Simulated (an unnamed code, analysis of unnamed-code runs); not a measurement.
# Migration in SrAl2S4 (Cccm): V_S hop (3.3 Å), charge +2, part 3 of 4

Wanted: path and barrier of a jump of S in SrAl2S4 (Cccm) at charge +2. The case: V_S hop (3.3 Å), in a cell of 56 host atoms with 1 S taken out.

unnamed code; plane-wave PAW DFT, PBEsol; nudged elastic band between two relaxed defect structures at fixed charge in a uniform background.

So far: The starting structure; Relaxation of the start point, charge +2; Relaxation of the end point, charge +2.

## (4) Nudged elastic band, charge +2

3 movable images are laid between the ends on a pair-potential path, which keeps atoms from colliding in the first guess. Each image feels the true force across the path and a spring force along it. The highest image is set to climb to the top of the path.

This step: plane-wave PAW DFT, PBEsol; nudged elastic band between two relaxed defect structures at fixed charge in a uniform background.

qp2.neb/input.yaml reads:

```yaml
crystal:
  lattice:
    - [0.0, 10.36681651, 10.41477529]
    - [5.9170856, 0.0, 10.41477529]
    - [5.9170856, 10.36681651, 0.0]
  atoms:
    - { symbol: Sr, position: [0.37922176, 0.87948619, 0.11631442] }
    - { symbol: Sr, position: [0.37262532, 0.88765682, 0.6314116] }
    - { symbol: Sr, position: [0.88234434, 0.37168144, 0.1246646] }
    - { symbol: Sr, position: [0.87291836, 0.38426209, 0.63203825] }
    - { symbol: Sr, position: [0.12037566, 0.62064173, 0.37515733] }
    - { symbol: Sr, position: [0.11220813, 0.62724143, 0.89182824] }
    - { symbol: Sr, position: [0.62819215, 0.11751488, 0.37882417] }
    - { symbol: Sr, position: [0.61560984, 0.12695491, 0.88934761] }
    - { symbol: Al, position: [0.12465664, 0.87521508, 0.11212602] }
    - { symbol: Al, position: [0.02227307, 0.97758839, 0.61647381] }
    - { symbol: Al, position: [0.62716625, 0.372699, 0.11676532] }
    - { symbol: Al, position: [0.62247144, 0.37739822, 0.62225951] }
    - { symbol: Al, position: [0.38179028, 0.61805308, 0.34002984] }
    - { symbol: Al, position: [0.38837516, 0.61149387, 0.87879337] }
    - { symbol: Al, position: [0.89113846, 0.10873353, 0.37046496] }
    - { symbol: Al, position: [0.88234045, 0.117523, 0.88648437] }
    - { symbol: Al, position: [0.36920816, 0.12824909, 0.37321839] }
    - { symbol: Al, position: [0.37256379, 0.13079227, 0.86794723] }
    - { symbol: Al, position: [0.86907679, 0.62731107, 0.37142732] }
    - { symbol: Al, position: [0.8716197, 0.63066935, 0.87079476] }
    - { symbol: Al, position: [0.13013105, 0.36740767, 0.13419713] }
    - { symbol: Al, position: [0.13074913, 0.3713338, 0.63414331] }
    - { symbol: Al, position: [0.62854385, 0.86911682, 0.13635595] }
    - { symbol: Al, position: [0.63245957, 0.86974132, 0.63186696] }
    - { symbol: S, position: [0.32675312, 0.67311723, 0.09057439] }
    - { symbol: S, position: [0.82733498, 0.17252716, 0.09501569] }
    - { symbol: S, position: [0.84135206, 0.15851734, 0.58306809] }
    - { symbol: S, position: [0.17394902, 0.82590194, 0.40658661] }
    - { symbol: S, position: [0.18663158, 0.81323141, 0.89801463] }
    - { symbol: S, position: [0.68275644, 0.31711865, 0.41243483] }
    - { symbol: S, position: [0.67901889, 0.32085414, 0.90933905] }
    - { symbol: S, position: [0.34116749, 0.15808493, 0.07581871] }
    - { symbol: S, position: [0.34133492, 0.16057457, 0.57693199] }
    - { symbol: S, position: [0.83930341, 0.65852508, 0.07896067] }
    - { symbol: S, position: [0.84177914, 0.65870938, 0.57520182] }
    - { symbol: S, position: [0.15940455, 0.33971287, 0.42993905] }
    - { symbol: S, position: [0.16064958, 0.34053536, 0.92725457] }
    - { symbol: S, position: [0.65933371, 0.83922688, 0.42856492] }
    - { symbol: S, position: [0.66014927, 0.84046757, 0.92919452] }
    - { symbol: S, position: [0.41650008, 0.91452388, 0.33798688] }
    - { symbol: S, position: [0.41918018, 0.91791099, 0.83231047] }
    - { symbol: S, position: [0.91919919, 0.41287285, 0.33609731] }
    - { symbol: S, position: [0.91872588, 0.41792281, 0.83622724] }
    - { symbol: S, position: [0.08904215, 0.07625347, 0.16003196] }
    - { symbol: S, position: [0.07752616, 0.086549, 0.66578601] }
    - { symbol: S, position: [0.58637233, 0.58091353, 0.16365201] }
    - { symbol: S, position: [0.58720938, 0.57782704, 0.66470302] }
    - { symbol: S, position: [0.08196561, 0.58068601, 0.16953158] }
    - { symbol: S, position: [0.08535069, 0.58337187, 0.6691336] }
    - { symbol: S, position: [0.58195349, 0.08114168, 0.1730045] }
    - { symbol: S, position: [0.58699739, 0.08067308, 0.66829684] }
    - { symbol: S, position: [0.41894831, 0.41346885, 0.33104336] }
    - { symbol: S, position: [0.42204771, 0.41265517, 0.82986997] }
    - { symbol: S, position: [0.92361434, 0.91083438, 0.32545313] }
    - { symbol: S, position: [0.9133189, 0.92233039, 0.82999487] }
total_charge: 2
basis:
  ecutwfc: 420
  xc_grid: 2
hamiltonian:
  xc: pbesol
kpoints:
  mp_grid: { grid: [1, 1, 1] }
scf:
  occupations: { method: fixed }
  max_iter: 80
output:
  forces: true
neb:
  images: 3
  f_tol: 0.05
  climbing: true
  initial_path: idpp
  max_iterations: 45
  order_check: true
  final_atoms:
    - { symbol: Sr, position: [0.38331416, 0.87522178, 0.12811864] }
    - { symbol: Sr, position: [0.39145811, 0.86872625, 0.61146042] }
[... 3 atom lines left out ...]
    - { symbol: Sr, position: [0.13102623, 0.6082684, 0.87190316] }
[... 2 atom lines left out ...]
    - { symbol: Al, position: [0.12195805, 0.87780847, 0.16289436] }
    - { symbol: Al, position: [0.11535136, 0.88437182, 0.62474163] }
[... 1 atom line left out ...]
    - { symbol: Al, position: [0.62145881, 0.37829478, 0.61676835] }
[... 1 atom line left out ...]
    - { symbol: Al, position: [0.48161073, 0.51814678, 0.88663953] }
[... 1 atom line left out ...]
    - { symbol: Al, position: [0.88125624, 0.11849543, 0.88118002] }
[... 12 atom lines left out ...]
    - { symbol: S, position: [0.31719304, 0.6825381, 0.60530285] }
[... 15 atom lines left out ...]
    - { symbol: S, position: [0.08170802, 0.08323702, 0.67358996] }
[... 1 atom line left out ...]
    - { symbol: S, position: [0.5904808, 0.57348277, 0.67318806] }
[... 5 atom lines left out ...]
    - { symbol: S, position: [0.42627114, 0.40927369, 0.83740772] }
[... 1 atom line left out ...]
    - { symbol: S, position: [0.9164635, 0.91807139, 0.83882848] }
```

Launch:

```console
$ dft run input.yaml --threads 4 --pin off --max-ram 7536MiB --backend cpu --events-out ev --progress --plain --runs-dir out
```

Numbers of over 12 decimals in the logs are rounded to 6 here.

Log:

```text
[...]
Warning: neb: disabling space-group detection — the band's intermediate images generally break the endpoint symmetry, so no spatial operation reduces the k-mesh or symmetrises the density, except that a semilocal band can use its path's symmetry ahead of [...]
[...]
parallel-image band execution: 3 concurrent image workers
NEB image 0
Crystal: 55 atoms, lattice volume = 1277.713 Å³
Basis set: ecut = 420 eV, 24919 PW (Γ), exchange–correlation on 200×162×160 points (8 copies of the dense FFT grid, shifted against one another)
Bands: 211, of which v1, the nominal top of the filled ones, is band 156 counted from 1 (155 counted from 0)
Symmetry: 1 space group operations
k-points: 1
[...]
SCF iter   1: F=—  HF=-63853.169881 eV  |F-HF|=—  |Δ(HF+E_count)|=         —  Δρ=4.07e-3  dr2=7.43e-1  ethr=1.77e-3  ⟨swp⟩=6.0  Hψ=752  notcnv=0  defer=53
[...]
SCF iter   9: F=-63852.930184 eV  HF=-63852.930184 eV  |F-HF|=7.00e-8  |Δ(HF+E_count)|=   1.22e-6  Δρ=1.47e-6  dr2=6.07e-8  ethr=3.21e-11  ⟨swp⟩=3.0  Hψ=838  notcnv=0
SCF 1 converged in 9 iterations: F = -63852.930184 eV  dr2 = 6.07e-8
[...]
NSCF: frozen V_eff on 1 k-points
NEB image 4
SCF iter   1: F=—  HF=-63853.170152 eV  |F-HF|=—  |Δ(HF+E_count)|=         —  Δρ=4.08e-3  dr2=7.44e-1  ethr=1.77e-3  ⟨swp⟩=6.0  Hψ=752  notcnv=0  defer=53
[...]
SCF iter   9: F=-63852.930123 eV  HF=-63852.930123 eV  |F-HF|=7.03e-8  |Δ(HF+E_count)|=   1.23e-6  Δρ=1.48e-6  dr2=6.11e-8  ethr=3.21e-11  ⟨swp⟩=3.0  Hψ=838  notcnv=0
SCF 2 converged in 9 iterations: F = -63852.930123 eV  dr2 = 6.11e-8
[...]
NEB end point (image 0): max|allowed force component| = 1.054e-2 eV/Å (the criterion of neb.relax_end_points is 1.000e-2)
NEB end point (image 4): max|allowed force component| = 1.187e-2 eV/Å (the criterion of neb.relax_end_points is 1.000e-2)
NEB image 1
SCF iter   1: F=—  HF=-63851.049977 eV  |F-HF|=—  |Δ(HF+E_count)|=         —  Δρ=4.39e-3  dr2=9.96e-1  ethr=1.77e-3  ⟨swp⟩=5.0  Hψ=944  notcnv=0  defer=53
[...]
SCF iter  10: F=-63850.718015 eV  HF=-63850.718015 eV  |F-HF|=1.38e-8  |Δ(HF+E_count)|=   9.44e-8  Δρ=8.11e-7  dr2=2.03e-8  ethr=3.21e-11  ⟨swp⟩=5.0  Hψ=664  notcnv=0
SCF 3 converged in 10 iterations: F = -63850.718015 eV  dr2 = 2.03e-8
NEB image 2
SCF iter   1: F=—  HF=-63849.851207 eV  |F-HF|=—  |Δ(HF+E_count)|=         —  Δρ=4.79e-3  dr2=1.30e0  ethr=1.77e-3  ⟨swp⟩=5.0  Hψ=944  notcnv=0  defer=53
[...]
SCF iter  10: F=-63849.415579 eV  HF=-63849.415578 eV  |F-HF|=1.78e-8  |Δ(HF+E_count)|=   1.33e-7  Δρ=8.42e-7  dr2=2.55e-8  ethr=3.21e-11  ⟨swp⟩=5.0  Hψ=678  notcnv=0
SCF 4 converged in 10 iterations: F = -63849.415579 eV  dr2 = 2.55e-8
NEB image 3
SCF iter   1: F=—  HF=-63851.359699 eV  |F-HF|=—  |Δ(HF+E_count)|=         —  Δρ=4.40e-3  dr2=1.01e0  ethr=1.77e-3  ⟨swp⟩=5.0  Hψ=944  notcnv=0  defer=53
[...]
SCF iter  10: F=-63851.024094 eV  HF=-63851.024094 eV  |F-HF|=9.90e-9  |Δ(HF+E_count)|=   8.22e-8  Δρ=7.43e-7  dr2=1.61e-8  ethr=3.21e-11  ⟨swp⟩=4.0  Hψ=662  notcnv=0
SCF 5 converged in 10 iterations: F = -63851.024094 eV  dr2 = 1.61e-8
NEB iter   1: max|band force component| = 1.304e0 eV/Å  barrier→ = 3.5146 eV  barrier← = 3.5145 eV  Δτ_max = 0.2000 Å  (48 SCF iters)
NEB image 1
[...]
SCF iter   9: F=-63851.392091 eV  HF=-63851.392091 eV  |F-HF|=1.54e-8  |Δ(HF+E_count)|=   4.84e-7  Δρ=9.74e-7  dr2=2.97e-8  ethr=3.21e-11  ⟨swp⟩=5.0  Hψ=742  notcnv=0
SCF 6 converged in 9 iterations: F = -63851.392091 eV  dr2 = 2.97e-8
NEB image 2
[...]
SCF iter   9: F=-63849.649728 eV  HF=-63849.649728 eV  |F-HF|=1.78e-9  |Δ(HF+E_count)|=   1.46e-7  Δρ=8.91e-7  dr2=2.53e-8  ethr=3.21e-11  ⟨swp⟩=5.0  Hψ=675  notcnv=0
SCF 7 converged in 9 iterations: F = -63849.649728 eV  dr2 = 2.53e-8
NEB image 3
[...]
SCF iter   9: F=-63851.666266 eV  HF=-63851.666266 eV  |F-HF|=2.72e-8  |Δ(HF+E_count)|=   4.95e-7  Δρ=1.02e-6  dr2=3.05e-8  ethr=3.21e-11  ⟨swp⟩=5.0  Hψ=745  notcnv=0
SCF 8 converged in 9 iterations: F = -63851.666266 eV  dr2 = 3.05e-8
NEB iter   2: max|band force component| = 8.936e-1 eV/Å  barrier→ = 3.2805 eV  barrier← = 3.2804 eV  Δτ_max = 0.1617 Å  (27 SCF iters)
NEB image 1
[...]
SCF iter   8: F=-63851.678652 eV  HF=-63851.678652 eV  |F-HF|=2.53e-8  |Δ(HF+E_count)|=   2.77e-7  Δρ=1.19e-6  dr2=4.35e-8  ethr=3.21e-11  ⟨swp⟩=4.0  Hψ=681  notcnv=0
SCF 9 converged in 8 iterations: F = -63851.678652 eV  dr2 = 4.35e-8
NEB image 2
[...]
SCF iter   8: F=-63849.876764 eV  HF=-63849.876764 eV  |F-HF|=3.26e-8  |Δ(HF+E_count)|=   2.09e-7  Δρ=1.09e-6  dr2=2.99e-8  ethr=3.21e-11  ⟨swp⟩=5.0  Hψ=682  notcnv=0
SCF 10 converged in 8 iterations: F = -63849.876764 eV  dr2 = 2.99e-8
NEB image 3
[...]
SCF iter   8: F=-63851.705597 eV  HF=-63851.705597 eV  |F-HF|=1.73e-8  |Δ(HF+E_count)|=   1.74e-7  Δρ=9.95e-7  dr2=2.34e-8  ethr=3.21e-11  ⟨swp⟩=4.0  Hψ=673  notcnv=0
SCF 11 converged in 8 iterations: F = -63851.705597 eV  dr2 = 2.34e-8
NEB iter   3: max|band force component| = 6.497e-1 eV/Å  barrier→ = 3.0534 eV  barrier← = 3.0534 eV  Δτ_max = 0.1988 Å  (24 SCF iters)
[... from here on, the SCF cycles and remarks between the steps are left out ...]
NEB iter   4: max|band force component| = 9.890e-1 eV/Å  barrier→ = 2.7863 eV  barrier← = 2.7863 eV  Δτ_max = 0.1979 Å  (23 SCF iters)
NEB iter   5: max|band force component| = 1.044e0 eV/Å  barrier→ = 2.5039 eV  barrier← = 2.5038 eV  Δτ_max = 0.1986 Å  (23 SCF iters)
NEB iter   6: max|band force component| = 8.153e-1 eV/Å  barrier→ = 2.2852 eV  barrier← = 2.2852 eV  Δτ_max = 0.1978 Å  (23 SCF iters)
NEB iter   7: max|band force component| = 5.211e-1 eV/Å  barrier→ = 2.1497 eV  barrier← = 2.1497 eV  Δτ_max = 0.1666 Å  (23 SCF iters)
NEB iter   8: max|band force component| = 4.509e-1 eV/Å  barrier→ = 2.0085 eV  barrier← = 2.0084 eV  CI = image 2  Δτ_max = 0.2000 Å  (22 SCF iters)
NEB iter   9: max|band force component| = 4.061e-1 eV/Å  barrier→ = 2.0230 eV  barrier← = 2.0230 eV  CI = image 2  Δτ_max = 0.2000 Å  (22 SCF iters)
NEB iter  10: max|band force component| = 2.866e-1 eV/Å  barrier→ = 1.9006 eV  barrier← = 1.9005 eV  CI = image 2  Δτ_max = 0.1980 Å  (23 SCF iters)
NEB iter  11: max|band force component| = 2.800e-1 eV/Å  barrier→ = 1.8509 eV  barrier← = 1.8508 eV  CI = image 2  Δτ_max = 0.1007 Å  (23 SCF iters)
[...]
SCF 125 converged in 9 iterations: F = -63851.066116 eV  dr2 = 3.87e-8
NEB point between images 1 and 2
[...]
SCF iter   8: F=-63851.274728 eV  HF=-63851.274728 eV  |F-HF|=1.53e-7  |Δ(HF+E_count)|=   6.90e-7  Δρ=1.60e-6  dr2=8.18e-8  ethr=3.21e-11  ⟨swp⟩=3.0  Hψ=836  notcnv=0
SCF 126 converged in 8 iterations: F = -63851.274728 eV  dr2 = 8.18e-8
NEB point between images 1 and 2
[...]
SCF iter   9: F=-63851.126447 eV  HF=-63851.126447 eV  |F-HF|=1.19e-8  |Δ(HF+E_count)|=   3.15e-7  Δρ=1.02e-6  dr2=2.57e-8  ethr=3.21e-11  ⟨swp⟩=4.0  Hψ=662  notcnv=0
SCF 127 converged in 9 iterations: F = -63851.126447 eV  dr2 = 2.57e-8
NEB point between images 1 and 2
[...]
SCF iter   8: F=-63851.516038 eV  HF=-63851.516038 eV  |F-HF|=4.24e-8  |Δ(HF+E_count)|=   2.35e-7  Δρ=8.25e-7  dr2=2.22e-8  ethr=3.21e-11  ⟨swp⟩=4.0  Hψ=681  notcnv=0
SCF 128 converged in 8 iterations: F = -63851.516038 eV  dr2 = 2.22e-8
NEB point between images 1 and 2
[...]
SCF iter   9: F=-63851.061128 eV  HF=-63851.061128 eV  |F-HF|=3.06e-8  |Δ(HF+E_count)|=   3.21e-7  Δρ=1.15e-6  dr2=3.49e-8  ethr=3.21e-11  ⟨swp⟩=5.0  Hψ=688  notcnv=0
SCF 129 converged in 9 iterations: F = -63851.061128 eV  dr2 = 3.49e-8
NEB point between images 1 and 2
[...]
SCF iter   9: F=-63851.072321 eV  HF=-63851.072321 eV  |F-HF|=2.64e-8  |Δ(HF+E_count)|=   3.77e-7  Δρ=1.29e-6  dr2=4.61e-8  ethr=3.21e-11  ⟨swp⟩=5.0  Hψ=688  notcnv=0
SCF 130 converged in 9 iterations: F = -63851.072321 eV  dr2 = 4.61e-8
NEB point between images 1 and 2
[...]
SCF iter   9: F=-63851.055039 eV  HF=-63851.055039 eV  |F-HF|=2.33e-8  |Δ(HF+E_count)|=   3.39e-7  Δρ=1.19e-6  dr2=3.97e-8  ethr=3.21e-11  ⟨swp⟩=5.0  Hψ=688  notcnv=0
SCF 131 converged in 9 iterations: F = -63851.055039 eV  dr2 = 3.97e-8
NEB point between images 1 and 2
[...]
SCF iter   9: F=-63851.069885 eV  HF=-63851.069885 eV  |F-HF|=2.55e-8  |Δ(HF+E_count)|=   2.90e-7  Δρ=1.03e-6  dr2=3.10e-8  ethr=3.21e-11  ⟨swp⟩=5.0  Hψ=672  notcnv=0
SCF 132 converged in 9 iterations: F = -63851.069885 eV  dr2 = 3.10e-8
NEB iter  16: max|band force component| = 2.027e-2 eV/Å  barrier→ = 1.8453 eV  barrier← = 1.8452 eV  CI = image 2  Δτ_max = 0.0000 Å  (740 SCF iters)
SCF converged after 5 iterations
Free energy (F): -63851.084916 eV
[...]
Internal energy: -63851.084916 eV  (E = F + TS)
E sigma→0 (E₀):  -63851.084916 eV
Fermi energy:    4.389109 eV
[...]
--- Forces (eV/Å), atoms counted from 1 ---
  atom   1  Sr    -0.00253045    -0.00032770     0.00490298
  atom   2  Sr    -0.00170744    -0.00013351     0.00142472
  [... 3 atoms left out ...]
  atom   6  Sr    -0.00172336    -0.00012087    -0.00128639
  [... 2 atoms left out ...]
  atom   9  Al    -0.00530231    -0.00888882     0.00004644
  atom  10  Al     0.00530662     0.01696743    -0.00003232
  [... 3 atoms left out ...]
  atom  14  Al     0.00384192    -0.00078753    -0.00001329
  [... 14 atoms left out ...]
  atom  29  S      0.00144445    -0.01132449     0.00025262
  [... 15 atoms left out ...]
  atom  45  S      0.00081217    -0.00192004    -0.00145556
  [... 1 atom left out ...]
  atom  47  S      0.00296942    -0.00436821     0.00402110
  [... 5 atoms left out ...]
  atom  53  S      0.00312722    -0.00454572    -0.00417725
  [... 1 atom left out ...]
  atom  55  S      0.00062185    -0.00171111     0.00132487
  max |Σ_I F_I| component: 1.60e-4 eV/Å
--- Band table (eV) ---
[...]
this run last wrote the band of iteration 16 to <dir>; this run last wrote the band within `neb.f_tol` of iteration 14 to <dir>
--- NEB band (5 images, 16 band iterations, 1089 SCF iterations) ---
  forward barrier  = 1.845268 eV
  backward barrier = 1.845207 eV
  climbing image's point = a first-order saddle point (lowest curvatures found: -0.81 and 0.47 eV/Å²)
  energies are F+E_penalty+E_count in eV, relative to image 0
  image     s (Å)  Δ vs image 0  max|band force component| (eV/Å)
      0    0.0000      0.000000                                 —
      1    1.3261      1.108804                          1.355e-2
  *   2    2.6522      1.845268                          1.593e-2
      3    3.9728      1.118709                          2.027e-2
      4    5.2935      0.000061                                 —
  saddle-point geometry (image 2):
  cell:  # Å, volume = 1277.7126 Å³
    - [0.0, 10.36681651, 10.41477529]
    - [5.9170856, 0.0, 10.41477529]
    - [5.9170856, 10.36681651, 0.0]
  atoms:
    - { symbol: Sr, position: [0.380783, 0.877256, 0.122613] }
    - { symbol: Sr, position: [0.390401, 0.886582, 0.613121] }
    - { symbol: Sr, position: [0.877589, 0.373978, 0.125792] }
    - { symbol: Sr, position: [0.877313, 0.373008, 0.626189] }
    - { symbol: Sr, position: [0.122544, 0.619034, 0.380856] }
    - { symbol: Sr, position: [0.113215, 0.609408, 0.890310] }
    - { symbol: Sr, position: [0.625828, 0.122217, 0.377549] }
    - { symbol: Sr, position: [0.626797, 0.122497, 0.876706] }
    - { symbol: Al, position: [0.108573, 0.891236, 0.146100] }
    - { symbol: Al, position: [0.118667, 0.881138, 0.659281] }
    - { symbol: Al, position: [0.629183, 0.370626, 0.116721] }
    - { symbol: Al, position: [0.625469, 0.374336, 0.617662] }
    - { symbol: Al, position: [0.395142, 0.604664, 0.357138] }
    - { symbol: Al, position: [0.385258, 0.614550, 0.844112] }
    - { symbol: Al, position: [0.874166, 0.125640, 0.386164] }
    - { symbol: Al, position: [0.878534, 0.121274, 0.886030] }
    - { symbol: Al, position: [0.371202, 0.131505, 0.368686] }
    - { symbol: Al, position: [0.374947, 0.126204, 0.868790] }
    - { symbol: Al, position: [0.873605, 0.624861, 0.370134] }
    - { symbol: Al, position: [0.868303, 0.628603, 0.871586] }
    - { symbol: Al, position: [0.132576, 0.364383, 0.134466] }
    - { symbol: Al, position: [0.128768, 0.369734, 0.634361] }
    - { symbol: Al, position: [0.630069, 0.871042, 0.133055] }
    - { symbol: Al, position: [0.635423, 0.867235, 0.631613] }
    - { symbol: S, position: [0.318346, 0.681468, 0.060121] }
    - { symbol: S, position: [0.829443, 0.170367, 0.094652] }
    - { symbol: S, position: [0.828259, 0.171547, 0.591180] }
    - { symbol: S, position: [0.185247, 0.814556, 0.443487] }
    - { symbol: S, position: [0.252212, 0.747587, 0.751569] }
    - { symbol: S, position: [0.673568, 0.326239, 0.409259] }
    - { symbol: S, position: [0.676181, 0.323629, 0.911429] }
    - { symbol: S, position: [0.344708, 0.155771, 0.074770] }
    - { symbol: S, position: [0.343856, 0.164532, 0.572138] }
    - { symbol: S, position: [0.835271, 0.655953, 0.080722] }
    - { symbol: S, position: [0.844031, 0.655104, 0.575446] }
    - { symbol: S, position: [0.159030, 0.340057, 0.428396] }
    - { symbol: S, position: [0.159904, 0.331470, 0.930996] }
    - { symbol: S, position: [0.668341, 0.839902, 0.422557] }
    - { symbol: S, position: [0.659752, 0.840775, 0.927673] }
    - { symbol: S, position: [0.417844, 0.917705, 0.335200] }
    - { symbol: S, position: [0.421553, 0.913991, 0.832245] }
    - { symbol: S, position: [0.919733, 0.413306, 0.334839] }
    - { symbol: S, position: [0.917287, 0.415741, 0.835112] }
    - { symbol: S, position: [0.081749, 0.085394, 0.173525] }
    - { symbol: S, position: [0.080636, 0.088734, 0.677575] }
    - { symbol: S, position: [0.589047, 0.578112, 0.161974] }
    - { symbol: S, position: [0.593025, 0.576321, 0.656548] }
    - { symbol: S, position: [0.085822, 0.578251, 0.167985] }
    - { symbol: S, position: [0.082104, 0.581959, 0.670946] }
    - { symbol: S, position: [0.584064, 0.082521, 0.168333] }
    - { symbol: S, position: [0.586501, 0.080076, 0.668068] }
    - { symbol: S, position: [0.421699, 0.410758, 0.329322] }
    - { symbol: S, position: [0.423490, 0.406780, 0.826093] }
    - { symbol: S, position: [0.914414, 0.918057, 0.340855] }
    - { symbol: S, position: [0.911065, 0.919180, 0.847138] }
```

It took 15 min on 4 threads of Arm Neoverse V2, shared host; peak memory 3.1 GiB.

In the SCF lines HF is the Harris–Foulkes energy and dr2 the Hartree energy of the density residual, in eV; the loop may stop once dr2 is under the threshold and the program's other checks hold. Hψ counts applications of the Hamiltonian.

The path, image by image:

```csv
image,path (Å),energy (eV),"S29: x, y, z (Å)"
0,0.000,0.0000,"10.126, 11.244, 10.413"
1,1.326,1.1088,"9.802, 10.950, 10.413"
2,2.652,1.8453,"8.871, 10.406, 10.413"
3,3.973,1.1187,"7.945, 9.862, 10.412"
4,5.294,0.0001,"7.620, 9.563, 10.412"
```

Read from the output:

* free energy: -63851.0849 eV
* barrier forward: 1.845 eV
* barrier backward: 1.845 eV
* end less start: 6.11e-5 eV
* hop length: 3.017 Å

Track of the atom that was set to move:

```csv
image,x (Å),y (Å),z (Å),nearest neighbour,distance (Å)
0,10.13,11.24,10.41,Al,2.271
1,9.802,10.95,10.41,Al,2.257
2,8.871,10.41,10.41,Al,2.351
3,7.945,9.862,10.41,Al,2.258
4,7.62,9.563,10.41,Al,2.271
```

The band met its tolerance of 0.05 eV/Å after 16 iterations, with image 2 on top (the start counts as 0). S29, which moves farthest between the ends, has 2 Al at 2.27 to 2.30 Å nearest at the start and 2 Al at 2.35 Å at the top. In at least one step between neighbouring images a covalent bond changes partner or an atom goes far. The images sample such a step coarsely, so the top may lie higher.

(Part 3 of 4 ends here.)

[Logs are printed without paths, hosts, clocks, repeated set-up lines and the standing remarks that a program may print on its own settings, such as how far it seeks lower states.]

[Hosts, paths, dates, database ids (printed as entryN), source tags and the programs' standing remarks are cut or masked in the printed files.]
